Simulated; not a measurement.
In doubt: masses and optical values from hybrid runs of this build are listed as unsure (in some of the runs), which bears on the screening that GW takes from such a start.

System: ZrO2 (P2_1/c).

```xyz
12
Lattice="5.1462 0.0000 0.0000 0.0000 5.2082 0.0000 -0.8543 0.0000 5.2464" Properties=species:S:1:pos:R:3 pbc="T T T"
Zr    1.2393    0.2057    1.0928
Zr    3.4797    2.8098    1.5304
Zr    3.0526    5.0025    4.1536
Zr    0.8121    2.3984    3.7160
O     0.0657    1.7276    1.8084
O     4.6533    4.3317    0.8148
O     4.2261    3.4806    3.4380
O    -0.3614    0.8765    4.4316
O     1.9043    3.9421    2.5141
O     2.8147    1.3380    0.1091
O     2.3875    1.2661    2.7323
O     1.4772    3.8702    5.1373
```

The cell and positions come from the Crystallography Open Database and are kept as given unless a step says otherwise.

Gaps computed with an electronic-structure code without a self-energy: HSE06 5.26 eV, PBE0 6.02 eV and LDA 3.59 eV.

Question: Estimate the G0W0@HSE06 gap with 4×4×4 mesh, 358 empty bands, screening to 108 eV, PAW set soft_1 files.

About 5.70 eV: on its mesh the run moves the gap from 5.26 eV by +0.44 eV. Among the scalar-relativistic levels given, PBE0 is nearest (+0.32 eV). Bands and cutoff are finite, so the gap is not at the basis limit. The miss can reach some tenths of an eV and take either sign; the mesh is an error of its own. The many-body steps are scalar-relativistic: spin-orbit coupling is not in them.

Measured cost of this study's runs, whether or not they are used above (ZrO2, 12 atoms), all on 1 × NVIDIA H100 80GB HBM3 (shared by up to 6 runs) with 3 threads of AMD EPYC 7R13 (Zen 3), shared host:

| run | level | k-mesh | cutoff | empty bands | screening cutoff | frequencies | runs | wall time |
| --- | --- | --- | --- | --- | --- | --- | --- | --- |
| SCF and bands | PBE | 4×4×4 | 420 eV | – | – | – | 1 | 14 s |
| G0W0 | PBE | 2×2×2 to 4×4×4 | 420 eV to 930 eV | 126 to 771 | 54 eV to 180 eV | contour deformation; plasmon pole | 7 | 15 s to 3 min each |
| SCF and bands | HSE06 | 4×4×4 | 420 eV | – | – | – | 1 | 56 s |
| SCF and bands | PBE, spin-orbit | 4×4×4 | 420 eV | – | – | – | 1 | 16 s |
| G0W0 | HSE06 | 4×4×4 | 420 eV | 358 | 108 eV | contour deformation | 1 | 3.2 min |
| SCF and optical response | PBE | 4×4×4 | 420 eV | – | – | – | 1 | 55 s |
| dielectric response | PBE | 4×4×4 | 420 eV | – | – | – | 1 | 43 s |
| G0W0 (altered settings) | PBE | 2×2×2 | 420 eV | 319 | 100 eV | contour deformation | 1 | 9.3 s |
| SCF and bands | PBE0 | 4×4×4 | 420 eV | – | – | – | 1 | 50 s |
| SCF and bands | LDA | 4×4×4 | 420 eV | – | – | – | 1 | 8.5 s |
| G0W0 | PBE0 | 4×4×4 | 420 eV | 358 | 108 eV | contour deformation | 1 | 2.5 min |
| SCF and bands | dielectric-dependent PBE0 | 4×4×4 | 420 eV | – | – | – | 1 | 69 s |

[Paths, hosts, dates, memory and timing lines, banners, echoed tables and standing remarks are left out of the program output.]

[Logs are printed without paths, hosts, clocks, repeated set-up lines and the standing remarks that a program may print on its own settings, such as how far it seeks lower states.]

[Runs of the session that timed out or met a known fault of the program may be left out.]

[Cells called generated may have been cut or substituted from an entry of the Crystallography Open Database or the Materials Project.]

[Hosts, paths, dates, database ids (printed as entryN), source tags and the programs' standing remarks are cut or masked in the printed files.]
